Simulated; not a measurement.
**The self-interstitial Be_i (9-fold void) in Be3N2 (P6_3/mmc) at charge −1**

Wanted: the geometry of Be_i (9-fold void) at charge −1 in Be3N2 (P6_3/mmc), and the states that it brings. We take a cell of 120 host atoms with 1 Be put in.

Main program and level: unnamed code; plane-wave PAW DFT, PBEsol; relaxation and single points of a defect supercell at fixed charge in a uniform background.

### Step 1. The structure

The cell holds 121 atoms: 73 Be and 48 N. Its edges and angles: a = 9.829 Å, b = 9.829 Å, c = 9.710 Å, α = 90.0°, β = 90.0°, γ = 120.0°. It derives from Be3N2 (space group P6_3/mmc). Nearest the centre at fractional (0.500, 0.833, 0.836): Be121 at 0.00 Å, N118 at 1.84 Å, Be107 at 1.84 Å, Be48 at 1.84 Å, N60 at 1.84 Å, N89 at 1.84 Å, Be76 at 1.84 Å, Be97 at 1.84 Å. The cell carries charge −1.

Known beforehand: the electronic dielectric constant, (4.54, 4.54, 5.47), and the static one, (11.71, 11.71, 32.82), from a response run on this crystal (DFPT, PBEsol) at that run's own cell.

The cell's shortest repeat is 9.7 Å.

The run is spin-polarised, with the moment locked to 1 μB.

### Step 2. Geometry, PBEsol

Each atom starts 0.05 Å or so off its site in a random direction: a symmetric start keeps its symmetry, and would miss off-centre moves and Jahn–Teller distortions. Forces are taken at one point at (¼, ¼, ¼). The cell holds 1 electron more than the neutral one, with a uniform background that keeps it neutral on the whole. The electron count is odd, so at least one spin is unpaired; this run locks the moment at 1 μB.

qm1_M1.relax/input.yaml

```yaml
crystal:
  lattice:
    - [8.51188336, 4.91433815, 0.0]
    - [-8.51188336, 4.91433815, 0.0]
    - [0.0, 0.0, 9.71005664]
  atoms:
    - { symbol: Be, position: [0.0, 0.33333333, 0.07824696] }
    - { symbol: Be, position: [0.16666667, 0.16666667, 0.07824696] }
    - { symbol: Be, position: [0.33333333, 0.0, 0.07824696] }
    - { symbol: Be, position: [0.0, 0.16666667, 0.57824696] }
    - { symbol: Be, position: [0.16666667, 0.0, 0.57824696] }
    - { symbol: Be, position: [0.33333333, 0.33333333, 0.57824696] }
    - { symbol: Be, position: [0.0, 0.16666667, 0.92175304] }
    - { symbol: Be, position: [0.16666667, 0.0, 0.92175304] }
    - { symbol: Be, position: [0.33333333, 0.33333333, 0.92175304] }
    - { symbol: Be, position: [0.0, 0.33333333, 0.42175304] }
    - { symbol: Be, position: [0.16666667, 0.16666667, 0.42175304] }
    - { symbol: Be, position: [0.33333333, 0.0, 0.42175304] }
    - { symbol: Be, position: [0.0, 0.0, 0.25] }
    - { symbol: Be, position: [0.16666667, 0.33333333, 0.25] }
    - { symbol: Be, position: [0.33333333, 0.16666667, 0.25] }
    - { symbol: Be, position: [0.0, 0.0, 0.75] }
    - { symbol: Be, position: [0.16666667, 0.33333333, 0.75] }
    - { symbol: Be, position: [0.33333333, 0.16666667, 0.75] }
    - { symbol: "N", position: [0.0, 0.0, 0.0] }
    - { symbol: "N", position: [0.16666667, 0.33333333, 0.0] }
    - { symbol: "N", position: [0.33333333, 0.16666667, 0.0] }
    - { symbol: "N", position: [0.0, 0.0, 0.5] }
    - { symbol: "N", position: [0.16666667, 0.33333333, 0.5] }
    - { symbol: "N", position: [0.33333333, 0.16666667, 0.5] }
    - { symbol: "N", position: [0.0, 0.33333333, 0.25] }
    - { symbol: "N", position: [0.16666667, 0.16666667, 0.25] }
    - { symbol: "N", position: [0.33333333, 0.0, 0.25] }
    - { symbol: "N", position: [0.0, 0.16666667, 0.75] }
    - { symbol: "N", position: [0.16666667, 0.0, 0.75] }
    - { symbol: "N", position: [0.33333333, 0.33333333, 0.75] }
    - { symbol: Be, position: [0.0, 0.83333333, 0.07824696] }
    - { symbol: Be, position: [0.16666667, 0.66666667, 0.07824696] }
    - { symbol: Be, position: [0.33333333, 0.5, 0.07824696] }
    - { symbol: Be, position: [0.0, 0.66666667, 0.57824696] }
    - { symbol: Be, position: [0.16666667, 0.5, 0.57824696] }
    - { symbol: Be, position: [0.33333333, 0.83333333, 0.57824696] }
    - { symbol: Be, position: [0.0, 0.66666667, 0.92175304] }
    - { symbol: Be, position: [0.16666667, 0.5, 0.92175304] }
    - { symbol: Be, position: [0.33333333, 0.83333333, 0.92175304] }
    - { symbol: Be, position: [0.0, 0.83333333, 0.42175304] }
    - { symbol: Be, position: [0.16666667, 0.66666667, 0.42175304] }
    - { symbol: Be, position: [0.33333333, 0.5, 0.42175304] }
    - { symbol: Be, position: [0.0, 0.5, 0.25] }
    - { symbol: Be, position: [0.16666667, 0.83333333, 0.25] }
    - { symbol: Be, position: [0.33333333, 0.66666667, 0.25] }
    - { symbol: Be, position: [0.0, 0.5, 0.75] }
    - { symbol: Be, position: [0.16666667, 0.83333333, 0.75] }
    - { symbol: Be, position: [0.33333333, 0.66666667, 0.75] }
    - { symbol: "N", position: [0.0, 0.5, 0.0] }
    - { symbol: "N", position: [0.16666667, 0.83333333, 0.0] }
    - { symbol: "N", position: [0.33333333, 0.66666667, 0.0] }
    - { symbol: "N", position: [0.0, 0.5, 0.5] }
    - { symbol: "N", position: [0.16666667, 0.83333333, 0.5] }
    - { symbol: "N", position: [0.33333333, 0.66666667, 0.5] }
    - { symbol: "N", position: [0.0, 0.83333333, 0.25] }
    - { symbol: "N", position: [0.16666667, 0.66666667, 0.25] }
    - { symbol: "N", position: [0.33333333, 0.5, 0.25] }
    - { symbol: "N", position: [0.0, 0.66666667, 0.75] }
    - { symbol: "N", position: [0.16666667, 0.5, 0.75] }
    - { symbol: "N", position: [0.33333333, 0.83333333, 0.75] }
    - { symbol: Be, position: [0.5, 0.33333333, 0.07824696] }
    - { symbol: Be, position: [0.66666667, 0.16666667, 0.07824696] }
    - { symbol: Be, position: [0.83333333, 0.0, 0.07824696] }
    - { symbol: Be, position: [0.5, 0.16666667, 0.57824696] }
    - { symbol: Be, position: [0.66666667, 0.0, 0.57824696] }
    - { symbol: Be, position: [0.83333333, 0.33333333, 0.57824696] }
    - { symbol: Be, position: [0.5, 0.16666667, 0.92175304] }
    - { symbol: Be, position: [0.66666667, 0.0, 0.92175304] }
    - { symbol: Be, position: [0.83333333, 0.33333333, 0.92175304] }
    - { symbol: Be, position: [0.5, 0.33333333, 0.42175304] }
    - { symbol: Be, position: [0.66666667, 0.16666667, 0.42175304] }
    - { symbol: Be, position: [0.83333333, 0.0, 0.42175304] }
    - { symbol: Be, position: [0.5, 0.0, 0.25] }
    - { symbol: Be, position: [0.66666667, 0.33333333, 0.25] }
    - { symbol: Be, position: [0.83333333, 0.16666667, 0.25] }
    - { symbol: Be, position: [0.5, 0.0, 0.75] }
    - { symbol: Be, position: [0.66666667, 0.33333333, 0.75] }
    - { symbol: Be, position: [0.83333333, 0.16666667, 0.75] }
    - { symbol: "N", position: [0.5, 0.0, 0.0] }
    - { symbol: "N", position: [0.66666667, 0.33333333, 0.0] }
    - { symbol: "N", position: [0.83333333, 0.16666667, 0.0] }
    - { symbol: "N", position: [0.5, 0.0, 0.5] }
    - { symbol: "N", position: [0.66666667, 0.33333333, 0.5] }
    - { symbol: "N", position: [0.83333333, 0.16666667, 0.5] }
    - { symbol: "N", position: [0.5, 0.33333333, 0.25] }
    - { symbol: "N", position: [0.66666667, 0.16666667, 0.25] }
    - { symbol: "N", position: [0.83333333, 0.0, 0.25] }
    - { symbol: "N", position: [0.5, 0.16666667, 0.75] }
    - { symbol: "N", position: [0.66666667, 0.0, 0.75] }
    - { symbol: "N", position: [0.83333333, 0.33333333, 0.75] }
    - { symbol: Be, position: [0.5, 0.83333333, 0.07824696] }
    - { symbol: Be, position: [0.66666667, 0.66666667, 0.07824696] }
    - { symbol: Be, position: [0.83333333, 0.5, 0.07824696] }
    - { symbol: Be, position: [0.5, 0.66666667, 0.57824696] }
    - { symbol: Be, position: [0.66666667, 0.5, 0.57824696] }
    - { symbol: Be, position: [0.83333333, 0.83333333, 0.57824696] }
    - { symbol: Be, position: [0.5, 0.66666667, 0.92175304] }
    - { symbol: Be, position: [0.66666667, 0.5, 0.92175304] }
    - { symbol: Be, position: [0.83333333, 0.83333333, 0.92175304] }
    - { symbol: Be, position: [0.5, 0.83333333, 0.42175304] }
    - { symbol: Be, position: [0.66666667, 0.66666667, 0.42175304] }
    - { symbol: Be, position: [0.83333333, 0.5, 0.42175304] }
    - { symbol: Be, position: [0.5, 0.5, 0.25] }
    - { symbol: Be, position: [0.66666667, 0.83333333, 0.25] }
    - { symbol: Be, position: [0.83333333, 0.66666667, 0.25] }
    - { symbol: Be, position: [0.5, 0.5, 0.75] }
    - { symbol: Be, position: [0.66666667, 0.83333333, 0.75] }
    - { symbol: Be, position: [0.83333333, 0.66666667, 0.75] }
    - { symbol: "N", position: [0.5, 0.5, 0.0] }
    - { symbol: "N", position: [0.66666667, 0.83333333, 0.0] }
    - { symbol: "N", position: [0.83333333, 0.66666667, 0.0] }
    - { symbol: "N", position: [0.5, 0.5, 0.5] }
    - { symbol: "N", position: [0.66666667, 0.83333333, 0.5] }
    - { symbol: "N", position: [0.83333333, 0.66666667, 0.5] }
    - { symbol: "N", position: [0.5, 0.83333333, 0.25] }
    - { symbol: "N", position: [0.66666667, 0.66666667, 0.25] }
    - { symbol: "N", position: [0.83333333, 0.5, 0.25] }
    - { symbol: "N", position: [0.5, 0.66666667, 0.75] }
    - { symbol: "N", position: [0.66666667, 0.5, 0.75] }
    - { symbol: "N", position: [0.83333333, 0.83333333, 0.75] }
    - { symbol: Be, position: [0.5, 0.833333, 0.835757] }
  host:
    repeats: [2, 2, 1]
    atoms:
      - { symbol: Be, position: [0.0, 0.66666667, 0.07824696] }
      - { symbol: Be, position: [0.33333333, 0.33333333, 0.07824696] }
      # ... 28 more atoms of the perfect host
total_charge: -1
basis:
  ecutwfc: 420
  xc_grid: 2
hamiltonian:
  xc: pbesol
kpoints:
  mp_grid: { grid: [1, 1, 1], shift: [0.25, 0.25, 0.25] }
magnetization:
  spin_polarized: true
  initial_magnetization: 1
  spin_locking: { lock_magnetization: hard }
scf:
  occupations: { method: fixed }
  max_iter: 80
output:
  forces: true
  charged_corrections:
    epsilon: [4.54, 4.54, 5.47]
    static_epsilon: [11.71, 11.71, 32.82]
    defect_position: [0.5, 0.833333, 0.835757]
relax:
  f_tol: 0.02
  max_steps: 80
  random_displacement: { amplitude: 0.05, seed: 5309 }
checkpoint:
  write: "../qm1_M1.relax.run"
  compress: false
  write_wavefunctions: true
  write_every: 100000
```

Run with:

```sh
> dft run input.yaml --threads 4 --pin off --max-ram 7536MiB --backend cpu --events-out ev --progress --plain --runs-dir out
```

Numbers of over 12 decimals in the logs are rounded to 6 here.

Log:

```text
[... repeated set-up lines and file paths are left out, and long positions are rounded to six places ...]
Engine: dft, aarch64-unknown-linux-gnu
Pseudopotentials: kind: paw
Pseudopotential: Be, paw, valence charge 2, recommended cutoff 420 eV (normal), Be.paw
Pseudopotential: N, paw, valence charge 5, recommended cutoff 420 eV (normal), N.paw
Functional definition: PBEsol
  exchange = pbesol_x
  correlation = pbesol_c
Crystal: 121 atoms, lattice volume = 812.349 Å³
Basis set: ecut = 420 eV, 15933 PW (Γ), exchange–correlation on 144×144×144 points (8 copies of the dense FFT grid, shifted against one another)
Bands: 315, of which v1, the nominal top of the filled ones, is band 194 counted from 1 (193 counted from 0)
Symmetry: 1 space group operations
k-points: 1
Non-local potential: Be, projectors of the file, l = 0: 2, l = 1: 2, l = 2: 1
Non-local potential: N, projectors of the file, l = 0: 2, l = 1: 2, l = 2: 1
PAW form: soft (Blöchl's): semilocal exchange-correlation on the pseudo side does not see the compensation charge
PAW frozen core: Be, regenerated for the run's functional, and the local potential with it (the file was generated under x = pbe(κ = 0.804, μ = 0.219515), c = pbe(β = 0.066725))
PAW frozen core: N, regenerated for the run's functional, and the local potential with it (the file was generated under x = pbe(κ = 0.804, μ = 0.219515), c = pbe(β = 0.066725))
PAW one-centre angular grid: Be, 110 points (default); XC on 64 Gauss nodes
PAW one-centre angular grid: N, 110 points (default); XC on 64 Gauss nodes
Initial density: superposition of atomic densities (chi_scale 0.1, normalization cell, long waves kept (reshape's long-wave potential 0.15 eV rms))
Starting moments: Σ|m| = 1 μB on 121 of 121 sites
Initial wavefunctions: pseudopotential atomic-orbital guess
Functional: x = pbesol(κ = 0.804, μ = 0.123457), c = pbesol(β = 0.046)
SCF iter   1: F=—  HF=-24912.180705 eV  |F-HF|=—  |Δ(HF+E_count)|=         —  Δρ=5.72e-2 (↑5.72e-2 ↓5.72e-2)  dr2=1.29e2  dr2_m=5.20e-2  M=1.000 μB ∫|m|=1.000 μB  β_m=0.30  ethr=3.10e-3  ⟨swp⟩=6.0  Hψ=2354  notcnv=0  defer=234
preconditioner: auto → Resta (q_TF=auto, 2.411 Å⁻¹)  ε∞=3.5  [insulator: Δε(μ)=0.287 eV  Ē_g=16.337 eV  n_scr=198 (ndim 8)  ℏωp=25.6 eV  f_vac=0.000  ε∞_Penn≈3.5]
spin=Collinear: Resta preconditioning applied to the charge; magnetization (m = ρ↑ − ρ↓) channel mixes plain (no charge-response kernel on spin).
SCF iter   2: F=—  HF=-24882.917013 eV  |F-HF|=—  |Δ(HF+E_count)|=    2.93e1  Δρ=3.01e-2 (↑2.97e-2 ↓3.01e-2)  dr2=3.47e1  dr2_m=7.01e-3  M=1.000 μB ∫|m|=1.005 μB  β_m=0.45  ethr=3.10e-3  ⟨swp⟩=3.0  Hψ=1035  notcnv=0  defer=239
SCF iter   3: F=—  HF=-24873.852141 eV  |F-HF|=—  |Δ(HF+E_count)|=    9.06e0  Δρ=1.20e-2 (↑1.19e-2 ↓1.20e-2)  dr2=2.93e0  dr2_m=1.22e-3  M=1.000 μB ∫|m|=1.035 μB  β_m=0.71  ethr=3.10e-3  ⟨swp⟩=3.0  Hψ=800  notcnv=0  defer=238
SCF iter   4: F=—  HF=-24873.392692 eV  |F-HF|=—  |Δ(HF+E_count)|=   4.59e-1  Δρ=2.11e-3 (↑2.08e-3 ↓2.11e-3)  dr2=2.00e-1  dr2_m=4.13e-4  M=1.000 μB ∫|m|=1.076 μB  β_m=0.64  ethr=7.57e-4  ⟨swp⟩=2.0  Hψ=652  notcnv=0  defer=239
SCF iter   5: F=—  HF=-24873.363070 eV  |F-HF|=—  |Δ(HF+E_count)|=   2.96e-2  Δρ=6.84e-4 (↑6.84e-4 ↓6.77e-4)  dr2=1.42e-2  dr2_m=1.25e-4  M=1.000 μB ∫|m|=1.084 μB  β_m=0.75  ethr=5.17e-5  ⟨swp⟩=3.5  Hψ=763  notcnv=0  defer=239
SCF iter   6: F=—  HF=-24873.365562 eV  |F-HF|=—  |Δ(HF+E_count)|=   2.49e-3  Δρ=2.95e-4 (↑2.95e-4 ↓2.86e-4)  dr2=2.97e-3  dr2_m=1.68e-5  M=1.000 μB ∫|m|=1.089 μB  β_m=0.76  ethr=3.67e-6  ⟨swp⟩=3.0  Hψ=793  notcnv=0  defer=239
SCF iter   7: F=—  HF=-24873.365571 eV  |F-HF|=—  |Δ(HF+E_count)|=   9.19e-6  Δρ=1.47e-4 (↑1.47e-4 ↓1.33e-4)  dr2=8.82e-4  dr2_m=3.32e-6  M=1.000 μB ∫|m|=1.091 μB  β_m=0.68  ethr=7.66e-7  ⟨swp⟩=2.0  Hψ=1010  notcnv=0  defer=239
SCF iter   8: F=—  HF=-24873.365474 eV  |F-HF|=—  |Δ(HF+E_count)|=   9.75e-5  Δρ=3.36e-5 (↑3.36e-5 ↓2.90e-5)  dr2=3.14e-5  dr2_m=7.30e-7  M=1.000 μB ∫|m|=1.092 μB  β_m=0.74  ethr=2.28e-7  ⟨swp⟩=3.0  Hψ=690  notcnv=0  defer=239
SCF iter   9: F=—  HF=-24873.365478 eV  |F-HF|=—  |Δ(HF+E_count)|=   4.39e-6  Δρ=1.60e-5 (↑1.43e-5 ↓1.60e-5)  dr2=8.35e-6  dr2_m=2.24e-7  M=1.000 μB ∫|m|=1.092 μB  β_m=0.69  ethr=2.58e-9  ⟨swp⟩=5.0  Hψ=1418  notcnv=0
SCF iter  10: F=—  HF=-24873.365478 eV  |F-HF|=—  |Δ(HF+E_count)|=   3.90e-7  Δρ=5.39e-6 (↑5.39e-6 ↓4.06e-6)  dr2=3.95e-7  dr2_m=7.49e-8  M=1.000 μB ∫|m|=1.092 μB  β_m=0.73  ethr=2.16e-9  ⟨swp⟩=4.0  Hψ=1319  notcnv=0
SCF iter  11: F=-24873.365478 eV  HF=-24873.365478 eV  |F-HF|=4.46e-8  |Δ(HF+E_count)|=   2.10e-7  Δρ=2.63e-6 (↑2.00e-6 ↓2.63e-6)  dr2=1.08e-7  dr2_m=2.21e-8  M=1.000 μB ∫|m|=1.092 μB  ethr=1.02e-10  ⟨swp⟩=3.0  Hψ=1027  notcnv=0
SCF 1 converged in 11 iterations: F = -24873.365478 eV  dr2 = 1.08e-7
  greatest PAW one-centre occupation: 0.800 electrons in one spin orbital (limit 2), on the N atom at site 50 (counted from 0), in its partial waves of l = 0
relax step   1: F+E_penalty+E_count = -24873.36547793 eV  Δ(F+E_penalty+E_count) = +0.000e0 eV  max|allowed force component| = 4.863e0 eV/Å  Δτ_max = 0.0000 Å  (11 SCF iters, dr2 threshold 1.00e-5 eV, accepted)
[...]
relax step   7: F+E_penalty+E_count = -24880.33336789 eV  Δ(F+E_penalty+E_count) = -1.971e-1 eV  max|allowed force component| = 4.174e-1 eV/Å  Δτ_max = 0.0716 Å  (5 SCF iters, dr2 threshold 1.00e-4 eV, accepted)
relax step   8: F+E_penalty+E_count = -24880.34254588 eV  Δ(F+E_penalty+E_count) = -9.178e-3 eV  max|allowed force component| = 2.727e-1 eV/Å  Δτ_max = 0.0225 Å  (5 SCF iters, dr2 threshold 5.12e-5 eV, accepted)
relax step   9: F+E_penalty+E_count = -24880.28362977 eV  Δ(F+E_penalty+E_count) = +5.892e-2 eV  max|allowed force component| = 2.766e-1 eV/Å  Δτ_max = 0.1085 Å  (6 SCF iters, dr2 threshold 2.19e-5 eV, rejected (line search))
relax step  10: F+E_penalty+E_count = -24880.36397293 eV  Δ(F+E_penalty+E_count) = -2.143e-2 eV  max|allowed force component| = 6.007e-2 eV/Å  Δτ_max = 0.0352 Å  (8 SCF iters, accepted)
relax step  11: F+E_penalty+E_count = -24880.36436029 eV  Δ(F+E_penalty+E_count) = -3.874e-4 eV  max|allowed force component| = 1.230e-1 eV/Å  Δτ_max = 0.0350 Å  (7 SCF iters, accepted)
relax step  12: F+E_penalty+E_count = -24880.36820022 eV  Δ(F+E_penalty+E_count) = -3.840e-3 eV  max|allowed force component| = 3.326e-2 eV/Å  Δτ_max = 0.0130 Å  (5 SCF iters, dr2 threshold 9.45e-7 eV, accepted)
[...]
relax step  13: F+E_penalty+E_count = -24880.36843242 eV  Δ(F+E_penalty+E_count) = -2.322e-4 eV  max|allowed force component| = 1.486e-2 eV/Å  Δτ_max = 0.0019 Å  (5 SCF iters, accepted)
NSCF: frozen V_eff on 1 k-points
the band table was solved once a step of the walk had ended and its energy, with any forces and stress, was formed, with the checks that follow a solve (3345 applications of the Hamiltonian). They found nothing against the state; [...]
SCF converged after 5 iterations
Magnetization: 1.0000 μB (194.0000 up, 193.0000 down)
Absolute magnetization: 1.0874 μB (∫|ρ↑−ρ↓|, with the PAW one-centre terms)
Spin contamination: 0.0005 ħ² per cell (⟨S²⟩ above its minimum at these occupations)
Per-site moments (μB) at R_I (Å): [(0.000917599, 0.687327), (0.00183628, 0.685063), (0.000623782, 0.695857), [... 118 left out ...]
Free energy (F): -24880.368432 eV
Harris-Foulkes:  -24880.368432 eV  (|F-HF|=8.18e-9)
Internal energy: -24880.368432 eV  (E = F + TS)
E sigma→0 (E₀):  -24880.368432 eV
Fermi energy:    12.234163 (↑ 12.234163, ↓ 9.963427) eV
--- Per-component energies (eV) ---
  E_band       = 710.917190
  E_kinetic    = 8036.746004
  E_local      = -9731.313279  (includes V_loc(G=0)·N_el)
  E_nonlocal   = 2529.398176
  E_hartree    = 3100.352122
  E_xc         = -4374.574165
  E_vxc        = -5279.430972  (∫ρ·V_xc dr)
  E_paw        = -10080.165122  (= ΣΔE_a)
  E_vpaw       = -1045.191382  (= ΣTr[D̂ρ^β])
  E_aug_tail   = 0.004625  (compensation charges beyond the density's cutoff)
  E_ewald      = -14362.861324
  E_core_change = 2.044531  (= ΣΔE_core)
  E_smearing   = -0.000000  (= −TS)
  E_closure    = -0.000000  (closes the sum)
  E_deformation_potential = -18.855870  (in the stress; not in F)
  Σ components = -24880.368432   (vs F -24880.368432, Δ=0.00e0)
--- Forces (eV/Å), atoms counted from 1 ---
  atom   1  Be    -0.00023881     0.00057380     0.00328776
  atom   2  Be     0.00140008    -0.00079740     0.00067207
  [... 36 atoms left out ...]
  atom  39  Be     0.00586678     0.00571955    -0.00418868
  [... 8 atoms left out ...]
  atom  48  Be     0.00069612    -0.00026741    -0.00260174
  [... 11 atoms left out ...]
  atom  60  N     -0.00209409    -0.00109782     0.00120292
  [... 7 atoms left out ...]
  atom  68  Be     0.00007251    -0.00847163    -0.00465917
  [... 7 atoms left out ...]
  atom  76  Be    -0.00229489     0.00247710     0.00377945
  [... 12 atoms left out ...]
  atom  89  N     -0.00073816     0.00489603    -0.00069879
  [... 7 atoms left out ...]
  atom  97  Be    -0.00631381     0.00531897    -0.00459519
  [... 9 atoms left out ...]
  atom 107  Be     0.00250452     0.00179983     0.00428111
  [... 10 atoms left out ...]
  atom 118  N      0.00177940    -0.00175912     0.00126165
  [... 2 atoms left out ...]
  atom 121  Be     0.00241449    -0.00362615     0.01485803
  max |Σ_I F_I| component: 1.16e-5 eV/Å
--- Charged-cell corrections in eV (Makov–Payne, q = -1.000 e, ε = [11.710, 11.710, 32.820]) ---
  F (periodic)     = -24880.368432  (uncorrected; the corrections below are reported, never added to it)
  E_corr1          = +0.124288  (monopole, q²α_M/2ε̄L, of the cell on which ε is isotropic)
  F Makov-Payne    = -24880.244145  (F + E_corr1; no measured alignment; for a localised charge, not one spread in a band: unchecked)
  no potential alignment in this run, which stands beside a crystal: run the host's input off dft write-host-input, and read the two finished runs by dft place-levels (neither reads a slab, a wire or a sheet, whose cell leaves a vacuum)
--- Band table (eV) ---
  k-point 0 ↑: bands = ["-8.3155", "-8.0027", "-7.8701", "-7.8219", [... 307 left out ...] "19.5826", "19.6827", "19.7518", "19.7649"]
  k-point 0 ↓: bands = ["-8.3013", "-7.9889", "-7.8560", "-7.8091", [... 307 left out ...] "19.6113", "19.7050", "19.7785", "19.7883"]
--- Relaxed structure (13 steps of the walk, 12 accepted, 0 SCFs on fresh bases) ---
  F+E_penalty+E_count = -24880.36843242 eV   max|allowed force component| = 1.486e-2 eV/Å
  atoms:
    - { symbol: Be, position: [0.001137, 0.334313, 0.078034] }
    - { symbol: Be, position: [0.167412, 0.167112, 0.079253] }
    [... 36 atoms left out ...]
    - { symbol: Be, position: [0.371908, 0.832949, 0.919850] }
    [... 8 atoms left out ...]
    - { symbol: Be, position: [0.317416, 0.650567, 0.705589] }
    [... 11 atoms left out ...]
    - { symbol: N, position: [0.336760, 0.832458, 0.741990] }
    [... 7 atoms left out ...]
    - { symbol: Be, position: [0.627829, -0.039024, 0.919484] }
    [... 7 atoms left out ...]
    - { symbol: Be, position: [0.498583, 0.014376, 0.703864] }
    [... 12 atoms left out ...]
    - { symbol: N, position: [0.661811, -0.005035, 0.741548] }
    [... 7 atoms left out ...]
    - { symbol: Be, position: [0.499817, 0.705042, 0.919842] }
    [... 9 atoms left out ...]
    - { symbol: Be, position: [0.681213, 0.831740, 0.703844] }
    [... 10 atoms left out ...]
    - { symbol: N, position: [0.499308, 0.669916, 0.741960] }
    [... 2 atoms left out ...]
    - { symbol: Be, position: [0.499491, 0.832654, 0.774607] }
```

Wall time 5.4 min (4 threads of Arm Neoverse V1, shared host); peak memory 3 GiB.

[end of part 1 of 2]

[Logs are printed without paths, hosts, clocks, repeated set-up lines and the standing remarks that a program may print on its own settings, such as how far it seeks lower states.]

[Hosts, paths, dates, database ids (printed as entryN), source tags and the programs' standing remarks are cut or masked in the printed files.]

[A defect's name tells the site on which it was built; relaxed atoms can leave that site.]

[For some hosts the program warned that the k-mesh of the response run may be too coarse for force constants and the static dielectric constant; such warnings are not shown here.]
